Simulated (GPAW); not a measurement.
## Near-edge structure at the P K edge of SnP (I4mm)

Aim: the near-edge shape at the P K edge of SnP (I4mm), and what the core hole does to it.

Method: X-ray absorption from dipole matrix elements to empty bands, plane-wave PAW LDA, in GPAW 26.7.0.

This is a report of a sequence of runs, with most program output left out.

## 1. The structure

Symmetry: I4mm, No. 107, tetragonal system. The conventional cell has a = 3.831 Å, b = 3.831 Å, c = 5.963 Å, α = 90.00°, β = 90.00°, γ = 90.00°. Nearest to Sn lie 5 P at 2.55 to 2.74 Å. Nearest to P lie 5 Sn at 2.55 to 2.74 Å. Farther neighbours are not listed.

## 2. Ground state of the crystal

A plain self-consistent run shows whether there is a gap, which decides the set-up of the core-hole run.

File scf.py:

```python
import numpy as np
from ase import Atoms
from ase.parallel import parprint, paropen
from gpaw import GPAW, PW, FermiDirac, Mixer, MixerDif, setup_paths
from gpaw.test import gen
setup_paths.insert(0, '.')
gen('P', name='nch1s', xcname='LDA', corehole=(1, 0, 0), write_xml=True)
from gpaw.mpi import world
world.barrier()

atoms = Atoms('SnP',
    cell=[[-1.9155, 1.9155, 2.9815],
     [1.9155, -1.9155, 2.9815],
     [1.9155, 1.9155, -2.9815]],
    scaled_positions=[[0, 0, 0],
     [0.428, 0.428, 0]],
    pbc=True)
atoms.calc = calc = GPAW(legacy_gpaw=True, mode=PW(430, force_complex_dtype=True), xc='LDA', setups={1: 'nch1s'},
    kpts={'size': (9, 9, 9), 'gamma': True}, occupations=FermiDirac(0.05),
    charge=0, mixer=Mixer(0.1, 5, 50), maxiter=150,
    convergence={'density': 0.0001, 'eigenstates': 1e-6}, txt='scf.txt')
energy = atoms.get_potential_energy() + calc.get_reference_energy()
ef = calc.get_fermi_level()
out = dict(energy=energy, fermi=ef, forces=atoms.get_forces().tolist())
parprint(f'all-electron energy {energy:.4f} eV, Fermi level {ef:.4f} eV')
ev = np.array([[calc.get_eigenvalues(k, s) for k in range(len(calc.get_ibz_k_points()))] for s in range(calc.get_number_of_spins())])
out['homo'], out['lumo'], out['counts'] = ev[ev < ef].max(), ev[ev > ef].min(), sorted(set((ev < ef).sum((0, 2)).tolist()))
out['filled'] = (ev[:, 0] < ef).sum(1).tolist()
import json
with paropen('out.json', 'w') as f:
    json.dump(out, f)
```

On the command line:

```bash
$ OMP_NUM_THREADS=1 mpirun -n 4 gpaw python scf.py
```

Elapsed: 6.1 s, on 4 MPI ranks of Intel Xeon Platinum 8488C (Sapphire Rapids), shared host; peak memory 0.18 GiB.

The mesh shows no gap, so the system is treated as a metal and the core electron is put at the Fermi level (neutral cell).

## 3. Spectrum without a core hole, P atom 2

Without a hole the spectrum is the empty density of states of the right symmetry on the absorber, weighted by matrix elements. It needs only the small cell and serves as the baseline. The data set with a hole of occupation 0 only carries the core orbital.

The absorber has 1 Sn at 2.55 Å and 4 Sn at 2.74 Å (distorted square pyramidal, site symmetry 4mm).

File xas.py:

```python
import numpy as np
from ase import Atoms
from ase.parallel import parprint, paropen
from gpaw import GPAW, PW, FermiDirac, Mixer, MixerDif, setup_paths
from gpaw.test import gen
setup_paths.insert(0, '.')
gen('P', name='nch1s', xcname='LDA', corehole=(1, 0, 0), write_xml=True)
from gpaw.mpi import world
world.barrier()

atoms = Atoms('SnP',
    cell=[[-1.9155, 1.9155, 2.9815],
     [1.9155, -1.9155, 2.9815],
     [1.9155, 1.9155, -2.9815]],
    scaled_positions=[[0, 0, 0],
     [0.428, 0.428, 0]],
    pbc=True)
atoms.calc = calc = GPAW(legacy_gpaw=True, mode=PW(430, force_complex_dtype=True), xc='LDA', setups={1: 'nch1s'},
    kpts={'size': (12, 12, 12), 'gamma': True}, occupations=FermiDirac(0.1),
    charge=0, mixer=Mixer(0.1, 5, 50), maxiter=150,
    convergence={'density': 0.0001, 'eigenstates': 1e-6}, txt='scf.txt')
energy = atoms.get_potential_energy() + calc.get_reference_energy()
ef = calc.get_fermi_level()
out = dict(energy=energy, fermi=ef, forces=atoms.get_forces().tolist())
parprint(f'all-electron energy {energy:.4f} eV, Fermi level {ef:.4f} eV')
ev = np.array([[calc.get_eigenvalues(k, s) for k in range(len(calc.get_ibz_k_points()))] for s in range(calc.get_number_of_spins())])
out['homo'], out['lumo'], out['counts'] = ev[ev < ef].max(), ev[ev > ef].min(), sorted(set((ev < ef).sum((0, 2)).tolist()))
out['filled'] = (ev[:, 0] < ef).sum(1).tolist()

from ase.units import Ha
from gpaw.xas import dipole_matrix_elements
nb = int(calc.get_number_of_electrons() / 2) + 29
top = nb
nscf = calc.fixed_density(kpts={'size': (11, 11, 11), 'gamma': True},
    convergence={'eigenstates': 1.0}, txt='nscf.txt')
nscf.diagonalize_full_hamiltonian(nbands=nb)
cell = atoms.cell.array
ops = [cell.T @ U.T @ np.linalg.inv(cell.T) for U in nscf.wfs.kd.symmetry.op_scc]
E = np.arange(-25, 34, 0.1)
fwhm = np.interp(E, [4, 25], [0.9, 3.5])
Y, X, zero, highest = 0, 0, 1e9, 1e9
for spin in range(nscf.get_number_of_spins()):
    wfs = nscf.wfs
    mine = wfs.bd.get_slice()  # this rank's bands
    A = dipole_matrix_elements(wfs.setups[1])
    eps = np.zeros((wfs.kd.nibzkpts, nb))
    d = np.zeros((3, A.shape[1], wfs.kd.nibzkpts, nb), complex)
    for kpt in wfs.kpt_u:
        if kpt.s == spin and 1 in kpt.P_ani:
            eps[kpt.k, mine] = kpt.eps_n * Ha
            d[:, :, kpt.k, mine] = (kpt.weight * wfs.nspins / 2) ** 0.5 * np.inner(A, kpt.P_ani[1])
    world.sum(eps)
    world.sum(d)
    T = np.einsum('amkn,bmkn->abkn', d, d.conj()).real
    T = sum(np.einsum('ai,ijkn,bj->abkn', R, T, R) for R in ops) / len(ops)
    empty = eps > ef
    zero, highest = min(zero, eps[empty].min()), min(highest, eps[:, top - 1].min())
    lines = [(eps, T, empty)] if spin == 0 else lines + [(eps, T, empty)]
for eps, T, empty in lines:
    f = np.einsum('aakn->akn', T).reshape(3, -1)
    x = eps.ravel() - zero
    w = np.interp(x, E, fwhm) / 2.35482
    g = np.exp(-0.5 * ((E[:, None] - x) / w) ** 2) / (w * (2 * np.pi) ** 0.5)
    Y = Y + (f * empty.ravel()) @ g.T
    X = X + (f * ~empty.ravel()) @ g.T
out.update(E=E.round(2).tolist(), xas=Y.tolist(), xes=X.tolist(), zero=zero, valid=highest - zero, nk=len(eps), nb=nb)
for i in range(0, len(E), 10):
    parprint(f'{E[i]:7.2f}', *(f'{v:10.3e}' for v in Y[:, i]))
import json
with paropen('out.json', 'w') as f:
    json.dump(out, f)
```

On the command line:

```bash
$ OMP_NUM_THREADS=1 mpirun -n 4 gpaw python xas.py
```

Elapsed: 45 s, on 4 MPI ranks; peak memory 0.3 GiB; 3 min of CPU time.

The P K spectrum, P atom 2, no core hole (energy from the lowest empty level; intensity scaled to a mean of 1 over the first 20 eV; polarised curves are means over the symmetry-equivalent atoms):

```
E (eV)  isotropic  ε ⊥ c  ε ∥ c
  -2.0       0.00   0.00   0.00
  -1.0       0.00   0.00   0.00
   0.0       0.42   0.50   0.26
   1.0       1.16   1.53   0.43
   2.0       0.64   0.54   0.83
   3.0       1.47   1.18   2.06
   4.0       1.82   1.87   1.71
   5.0       1.99   2.00   1.98
   6.0       1.71   1.77   1.61
   7.0       1.36   1.45   1.18
   8.0       1.11   1.30   0.72
   9.0       0.69   0.81   0.44
  10.0       0.55   0.57   0.50
  11.0       0.60   0.47   0.86
  12.0       0.73   0.52   1.15
  13.0       0.81   0.71   1.00
  14.0       0.80   0.78   0.83
  15.0       0.78   0.75   0.84
  16.0       0.81   0.77   0.88
  17.0       0.79   0.77   0.83
  18.0       0.76   0.74   0.78
  19.0       0.73   0.72   0.76
  20.0       0.71   0.71   0.72
  21.0       0.72   0.74   0.68
  22.0       0.77   0.82   0.66
  23.0       0.84   0.92   0.67
  24.0       0.93   1.03   0.74
  25.0       1.01   1.10   0.83
  26.0       1.03   1.10   0.90
  27.0       0.98   1.02   0.91
  28.0       0.89   0.90   0.87
  29.0       0.82   0.81   0.85
  30.0       0.83   0.80   0.89
  31.0       0.90   0.87   0.96
```

Main maxima below 24 eV (height): 0.8 eV (1.20), 4.6 eV (2.07) and 13.3 eV (0.82). A K edge sees empty p states on the absorber.

The same matrix elements for filled bands give the P K emission of P atom 2 (ground-state approximation; energy from the lowest empty level, largest value 1):

```
E (eV)  emission
-24.00      0.00
-23.25      0.00
-22.50      0.00
-21.75      0.00
-21.00      0.00
-20.25      0.00
-19.50      0.00
-18.75      0.00
-18.00      0.00
-17.25      0.00
-16.50      0.00
-15.75      0.00
-15.00      0.00
-14.25      0.00
-13.50      0.00
-12.75      0.00
-12.00      0.01
-11.25      0.01
-10.50      0.01
 -9.75      0.00
 -9.00      0.01
 -8.25      0.10
 -7.50      0.18
 -6.75      0.14
 -6.00      0.12
 -5.25      0.24
 -4.50      0.41
 -3.75      0.60
 -3.00      0.84
 -2.25      0.98
 -1.50      0.93
 -0.75      0.53
  0.00      0.15
  0.75      0.01
  1.50      0.00
  2.25      0.00
  3.00      0.00
```

Emission maxima: -7.4 eV (0.19) and -2.0 eV (1.00).

## 4. Supercell without a hole, the energy reference

The photon energy needs a difference of total energies, so the cell and mesh of the coming hole run are first run without a hole.

scf.py, as its differences from that of step 2:

```diff
@@ -10,11 +10,17 @@
 
-atoms = Atoms('SnP',
-    cell=[[-1.9155, 1.9155, 2.9815],
-     [1.9155, -1.9155, 2.9815],
-     [1.9155, 1.9155, -2.9815]],
+atoms = Atoms('Sn4P4',
+    cell=[[3.831, -3.831, 0],
+     [-3.831, -3.831, 0],
+     [0, 3.831, -5.963]],
     scaled_positions=[[0, 0, 0],
-     [0.428, 0.428, 0]],
+     [0.75, 0.25, 0.5],
+     [0.5, 0.5, 0],
+     [0.25, 0.75, 0.5],
+     [0.786, 0.786, 0.572],
+     [0.536, 0.036, 0.072],
+     [0.286, 0.286, 0.572],
+     [0.036, 0.536, 0.072]],
     pbc=True)
-atoms.calc = calc = GPAW(legacy_gpaw=True, mode=PW(430, force_complex_dtype=True), xc='LDA', setups={1: 'nch1s'},
-    kpts={'size': (9, 9, 9), 'gamma': True}, occupations=FermiDirac(0.05),
+atoms.calc = calc = GPAW(legacy_gpaw=True, mode=PW(430, force_complex_dtype=True), xc='LDA', setups={4: 'nch1s'},
+    kpts={'size': (5, 5, 5), 'gamma': True}, occupations=FermiDirac(0.1),
     charge=0, mixer=Mixer(0.1, 5, 50), maxiter=150,
```

On the command line:

```bash
$ OMP_NUM_THREADS=1 mpirun -n 4 gpaw python scf.py
```

Wall time 23 s (4 MPI ranks); peak memory 0.26 GiB.

Reference energy: -708595.910 eV with the cores included.

## 5. Spectrum with XCH, P atom 2

The holes are 5.4 Å apart. In GPAW the data set carries the hole's charge, so charge=0 means a charged cell and charge=-1 a neutral one. The excited electron is kept in the cell, where it fills the lowest empty states and screens the hole. After the field has converged, empty bands are computed with the density fixed and the dipole matrix elements are summed.

xas.py, as its differences from that of step 3:

```diff
@@ -6,3 +6,3 @@
 setup_paths.insert(0, '.')
-gen('P', name='nch1s', xcname='LDA', corehole=(1, 0, 0), write_xml=True)
+gen('P', name='fch1s', xcname='LDA', corehole=(1, 0, 1), write_xml=True)
 from gpaw.mpi import world
@@ -10,12 +10,18 @@
 
-atoms = Atoms('SnP',
-    cell=[[-1.9155, 1.9155, 2.9815],
-     [1.9155, -1.9155, 2.9815],
-     [1.9155, 1.9155, -2.9815]],
+atoms = Atoms('Sn4P4',
+    cell=[[3.831, -3.831, 0],
+     [-3.831, -3.831, 0],
+     [0, 3.831, -5.963]],
     scaled_positions=[[0, 0, 0],
-     [0.428, 0.428, 0]],
+     [0.75, 0.25, 0.5],
+     [0.5, 0.5, 0],
+     [0.25, 0.75, 0.5],
+     [0.786, 0.786, 0.572],
+     [0.536, 0.036, 0.072],
+     [0.286, 0.286, 0.572],
+     [0.036, 0.536, 0.072]],
     pbc=True)
-atoms.calc = calc = GPAW(legacy_gpaw=True, mode=PW(430, force_complex_dtype=True), xc='LDA', setups={1: 'nch1s'},
-    kpts={'size': (12, 12, 12), 'gamma': True}, occupations=FermiDirac(0.1),
-    charge=0, mixer=Mixer(0.1, 5, 50), maxiter=150,
+atoms.calc = calc = GPAW(legacy_gpaw=True, mode=PW(430, force_complex_dtype=True), xc='LDA', setups={4: 'fch1s'},
+    kpts={'size': (5, 5, 5), 'gamma': True}, occupations=FermiDirac(0.1),
+    charge=-1, mixer=Mixer(0.1, 5, 50), maxiter=150,
     convergence={'density': 0.0001, 'eigenstates': 1e-6}, txt='scf.txt')
@@ -31,10 +37,9 @@
 from gpaw.xas import dipole_matrix_elements
-nb = int(calc.get_number_of_electrons() / 2) + 29
-top = nb
-nscf = calc.fixed_density(kpts={'size': (11, 11, 11), 'gamma': True},
-    convergence={'eigenstates': 1.0}, txt='nscf.txt')
-nscf.diagonalize_full_hamiltonian(nbands=nb)
+nb = int(calc.get_number_of_electrons() / 2) + 107
+top, nb = nb, nb + 8 + nb // 12
+nscf = calc.fixed_density(kpts={'size': (6, 6, 6), 'gamma': True}, nbands=nb,
+    convergence={'bands': top, 'eigenstates': 5e-3}, maxiter=60, txt='nscf.txt')
 cell = atoms.cell.array
 ops = [cell.T @ U.T @ np.linalg.inv(cell.T) for U in nscf.wfs.kd.symmetry.op_scc]
-E = np.arange(-25, 34, 0.1)
+E = np.arange(-6, 34, 0.1)
 fwhm = np.interp(E, [4, 25], [0.9, 3.5])
@@ -44,3 +49,3 @@
     mine = wfs.bd.get_slice()  # this rank's bands
-    A = dipole_matrix_elements(wfs.setups[1])
+    A = dipole_matrix_elements(wfs.setups[4])
     eps = np.zeros((wfs.kd.nibzkpts, nb))
@@ -48,5 +53,5 @@
     for kpt in wfs.kpt_u:
-        if kpt.s == spin and 1 in kpt.P_ani:
+        if kpt.s == spin and 4 in kpt.P_ani:
             eps[kpt.k, mine] = kpt.eps_n * Ha
-            d[:, :, kpt.k, mine] = (kpt.weight * wfs.nspins / 2) ** 0.5 * np.inner(A, kpt.P_ani[1])
+            d[:, :, kpt.k, mine] = (kpt.weight * wfs.nspins / 2) ** 0.5 * np.inner(A, kpt.P_ani[4])
     world.sum(eps)
```

On the command line:

```bash
$ OMP_NUM_THREADS=1 mpirun -n 4 gpaw python xas.py
```

Run time: 92 s. Hardware: 4 MPI ranks; peak memory 0.42 GiB; 6.1 min of CPU time.

The P K spectrum, P atom 2, excited-electron core hole (neutral cell) (energy from the lowest empty level; intensity scaled to a mean of 1 over the first 20 eV; polarised curves are means over the symmetry-equivalent atoms):

```
E (eV)  isotropic  ε ⊥ c  ε ∥ c
 -2.00       0.00   0.00   0.00
 -1.25       0.00   0.00   0.00
 -0.50       0.11   0.14   0.06
  0.25       0.61   0.70   0.43
  1.00       0.66   0.64   0.68
  1.75       1.32   0.94   2.08
  2.50       2.03   1.67   2.77
  3.25       2.20   2.36   1.87
  4.00       2.37   2.70   1.73
  4.75       1.63   1.69   1.51
  5.50       1.45   1.56   1.25
  6.25       1.15   1.25   0.96
  7.00       0.93   1.01   0.75
  7.75       0.64   0.70   0.51
  8.50       0.45   0.47   0.40
  9.25       0.44   0.41   0.50
 10.00       0.49   0.37   0.72
 10.75       0.64   0.45   1.04
 11.50       0.80   0.60   1.19
 12.25       0.87   0.77   1.05
 13.00       0.85   0.84   0.86
 13.75       0.81   0.81   0.81
 14.50       0.83   0.82   0.86
 15.25       0.88   0.88   0.89
 16.00       0.86   0.87   0.85
 16.75       0.81   0.81   0.80
 17.50       0.78   0.77   0.79
 18.25       0.78   0.77   0.79
 19.00       0.79   0.79   0.78
 19.75       0.80   0.83   0.75
 20.50       0.84   0.89   0.74
 21.25       0.87   0.94   0.73
 22.00       0.91   1.00   0.74
 22.75       0.97   1.06   0.77
 23.50       1.03   1.13   0.84
 24.25       1.09   1.17   0.92
 25.00       1.11   1.17   0.99
 25.75       1.08   1.11   1.01
 26.50       1.00   1.00   0.99
 27.25       0.92   0.90   0.95
 28.00       0.86   0.82   0.93
 28.75       0.84   0.80   0.94
 29.50       0.87   0.82   0.98
```

Main maxima below 24 eV (height): 3.8 eV (2.43), 12.4 eV (0.87) and 15.4 eV (0.89). 

The total-energy difference is 2146.45 eV. One term is added: -15.84 eV, since the hole is spin-paired here and a spin-polarised one costs that much less in the free atom (computed apart). The photon energy is then 2130.61 eV. The functional leaves an error in such absolute values: in the free atom LDA prices this hole 8.5 eV below PBE (computed apart), and PBE is itself good to a few eV.

## 6. Cell without a hole, the energy reference

The cell and mesh change for the next run, so it gets a reference energy of its own.

scf.py, as its differences from that of step 4:

```diff
@@ -10,17 +10,11 @@
 
-atoms = Atoms('Sn4P4',
-    cell=[[3.831, -3.831, 0],
-     [-3.831, -3.831, 0],
-     [0, 3.831, -5.963]],
+atoms = Atoms('SnP',
+    cell=[[-3.831, 0, 0],
+     [0, 3.831, 0],
+     [1.9155, -1.9155, -2.9815]],
     scaled_positions=[[0, 0, 0],
-     [0.75, 0.25, 0.5],
-     [0.5, 0.5, 0],
-     [0.25, 0.75, 0.5],
-     [0.786, 0.786, 0.572],
-     [0.536, 0.036, 0.072],
-     [0.286, 0.286, 0.572],
-     [0.036, 0.536, 0.072]],
+     [0.572, 0.572, 0.144]],
     pbc=True)
-atoms.calc = calc = GPAW(legacy_gpaw=True, mode=PW(430, force_complex_dtype=True), xc='LDA', setups={4: 'nch1s'},
-    kpts={'size': (5, 5, 5), 'gamma': True}, occupations=FermiDirac(0.1),
+atoms.calc = calc = GPAW(legacy_gpaw=True, mode=PW(430, force_complex_dtype=True), xc='LDA', setups={1: 'nch1s'},
+    kpts={'size': (8, 8, 8), 'gamma': True}, occupations=FermiDirac(0.1),
     charge=0, mixer=Mixer(0.1, 5, 50), maxiter=150,
```

On the command line:

```bash
$ OMP_NUM_THREADS=1 mpirun -n 4 gpaw python scf.py
```

It took 5.4 s on 4 MPI ranks; peak memory 0.18 GiB; 21 s of CPU time.

## 7. Spectrum with XCH, P atom 2

A smaller cell brings the holes closer; here they are 3.8 Å apart.

Changed against the first core-hole run: supercell atoms from 8 to 2; the field's mesh follows (5×5×5 to 8×8×8).

xas.py, as its differences from that of step 5:

```diff
@@ -10,17 +10,11 @@
 
-atoms = Atoms('Sn4P4',
-    cell=[[3.831, -3.831, 0],
-     [-3.831, -3.831, 0],
-     [0, 3.831, -5.963]],
+atoms = Atoms('SnP',
+    cell=[[-3.831, 0, 0],
+     [0, 3.831, 0],
+     [1.9155, -1.9155, -2.9815]],
     scaled_positions=[[0, 0, 0],
-     [0.75, 0.25, 0.5],
-     [0.5, 0.5, 0],
-     [0.25, 0.75, 0.5],
-     [0.786, 0.786, 0.572],
-     [0.536, 0.036, 0.072],
-     [0.286, 0.286, 0.572],
-     [0.036, 0.536, 0.072]],
+     [0.572, 0.572, 0.144]],
     pbc=True)
-atoms.calc = calc = GPAW(legacy_gpaw=True, mode=PW(430, force_complex_dtype=True), xc='LDA', setups={4: 'fch1s'},
-    kpts={'size': (5, 5, 5), 'gamma': True}, occupations=FermiDirac(0.1),
+atoms.calc = calc = GPAW(legacy_gpaw=True, mode=PW(430, force_complex_dtype=True), xc='LDA', setups={1: 'fch1s'},
+    kpts={'size': (8, 8, 8), 'gamma': True}, occupations=FermiDirac(0.1),
     charge=-1, mixer=Mixer(0.1, 5, 50), maxiter=150,
@@ -37,6 +31,7 @@
 from gpaw.xas import dipole_matrix_elements
-nb = int(calc.get_number_of_electrons() / 2) + 107
-top, nb = nb, nb + 8 + nb // 12
-nscf = calc.fixed_density(kpts={'size': (6, 6, 6), 'gamma': True}, nbands=nb,
-    convergence={'bands': top, 'eigenstates': 5e-3}, maxiter=60, txt='nscf.txt')
+nb = int(calc.get_number_of_electrons() / 2) + 29
+top = nb
+nscf = calc.fixed_density(kpts={'size': (10, 10, 10), 'gamma': True},
+    convergence={'eigenstates': 1.0}, txt='nscf.txt')
+nscf.diagonalize_full_hamiltonian(nbands=nb)
 cell = atoms.cell.array
@@ -49,3 +44,3 @@
     mine = wfs.bd.get_slice()  # this rank's bands
-    A = dipole_matrix_elements(wfs.setups[4])
+    A = dipole_matrix_elements(wfs.setups[1])
     eps = np.zeros((wfs.kd.nibzkpts, nb))
@@ -53,5 +48,5 @@
     for kpt in wfs.kpt_u:
-        if kpt.s == spin and 4 in kpt.P_ani:
+        if kpt.s == spin and 1 in kpt.P_ani:
             eps[kpt.k, mine] = kpt.eps_n * Ha
-            d[:, :, kpt.k, mine] = (kpt.weight * wfs.nspins / 2) ** 0.5 * np.inner(A, kpt.P_ani[4])
+            d[:, :, kpt.k, mine] = (kpt.weight * wfs.nspins / 2) ** 0.5 * np.inner(A, kpt.P_ani[1])
     world.sum(eps)
```

On the command line:

```bash
$ OMP_NUM_THREADS=1 mpirun -n 4 gpaw python xas.py
```

The job ended after 34 s (4 MPI ranks; peak memory 0.28 GiB; 2.3 min of CPU time).

These settings depart from the first run's and aren't meant as converged.

The scaled spectrum changes by 24 % r.m.s. The highest intensity below 16 eV goes from 3.8 eV (2.43) to 3.2 eV (3.12).

```
E (eV)  first run  this run
  -2.0       0.00      0.00
  -0.5       0.11      0.04
   1.0       0.66      1.14
   2.5       2.03      2.26
   4.0       2.37      2.34
   5.5       1.45      0.88
   7.0       0.93      0.57
   8.5       0.45      0.40
  10.0       0.49      0.56
  11.5       0.80      0.80
  13.0       0.85      0.88
  14.5       0.83      0.91
  16.0       0.86      0.81
  17.5       0.78      0.77
  19.0       0.79      0.78
  20.5       0.84      0.83
  22.0       0.91      0.96
  23.5       1.03      1.09
  25.0       1.11      1.04
  26.5       1.00      0.89
  28.0       0.86      0.84
  29.5       0.87      0.91
```

(Continued in part 2 of 2.)

[Logs are printed without paths, hosts, clocks, repeated set-up lines and the standing remarks that a program may print on its own settings, such as how far it seeks lower states.]

[Hosts, paths, dates, database ids (printed as entryN), source tags and the programs' standing remarks are cut or masked in the printed files.]

[Lists of maxima count a maximum above −3 eV only where it reaches 4 % of the highest in the window and stands out from its surroundings by 2 % of it (1.5 % where it reaches 55 %); shoulders and weaker maxima are passed over, and of the rest the first, up to two pre-edge ones and the few strongest are named.]
